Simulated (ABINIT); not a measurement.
Two runs on SnS2 (Berndtite-2T).

The database entry behind the starting cell differs from later determinations by our own check (c about 0.5 % short), so it need not match the best structure at ambient conditions.

```xyz
3
Lattice="3.6390 0.0000 0.0000 -1.8195 3.1515 0.0000 0.0000 0.0000 5.8680" Properties=species:S:1:pos:R:3 pbc="T T T"
Sn    0.0000    0.0000    0.0000
S     0.0000    2.1010    1.4670
S     1.8195    1.0505    4.4010
```

The cell and positions come from the Crystallography Open Database and are kept as given unless a step says otherwise.

The first (ABINIT, G0W0 on PBEsol, norm-conserving files, 3×3×2 mesh, 143 bands, screening to 166 eV, Godby-Needs plasmon pole) moved the gap on the mesh from 1.82 eV to 2.81 eV.

**Question.** What gap does the second give (ABINIT, QSGW on PBEsol, norm-conserving files, 3×3×2 mesh, 143 bands, screening to 166 eV, Godby-Needs plasmon pole, carried to self-consistency)?

3.11 eV, that is +0.30 eV from the first. Updating levels and orbitals weakens the screening, and without vertex terms the gap overshoots.

A denser mesh or path gives a starting gap of 1.32 eV: the GW mesh misses a band edge, so its gaps are not the fundamental one.

The 3×3×2 mesh is coarse for this cell, which bears on the long-range parts of exchange and screening.

Wall times in the study that this comes from, which may hold more runs than are used here (ABINIT, PBEsol, SnS2, 3 atoms, cutoff 38 Ha), all on 4 MPI ranks of Arm Neoverse V1, shared host:

| run | k-mesh | bands | screening cutoff | frequencies | runs | wall time |
| --- | --- | --- | --- | --- | --- | --- |
| SCF | 6×6×4 | – | – | – | 1 | 28 s |
| states at fixed density | 3×3×2 | 157 | – | – | 1 | 54 s |
| screening | 3×3×2 | 143 | 6.1 Ha | plasmon pole | 1 | 31 s |
| G0W0 self-energy | 3×3×2 | 143 | 6.1 Ha | plasmon pole | 1 | 21 s |
| QSGW self-energy, one cycle | 3×3×2 | 143 | 6.1 Ha | plasmon pole | 5 | 1.9 min each |
| screening, one cycle | 3×3×2 | 143 | 6.1 Ha | plasmon pole | 8 | 12 to 22 s each |

Each time is that of one step. Some steps read the files of earlier runs, which need not all be listed here.

[Paths, hosts, dates, memory and timing lines, banners, echoed tables and standing remarks are left out of the program output.]

[Logs are printed without paths, hosts, clocks, repeated set-up lines and the standing remarks that a program may print on its own settings, such as how far it seeks lower states.]

[Runs of the session that timed out or met a known fault of the program may be left out.]

[Hosts, paths, dates, database ids (printed as entryN), source tags and the programs' standing remarks are cut or masked in the printed files.]

[G0W0 gaps are taken among the corrected bands and points alone; a level outside them can change the order at an edge.]

[Where the unnamed code stands beside ABINIT at settings called matched, ABINIT's density can come from a denser mesh and the files from another edition; pairs whose starting gaps differed by over 0.03 eV were left out, so agreement reads better than it is.]
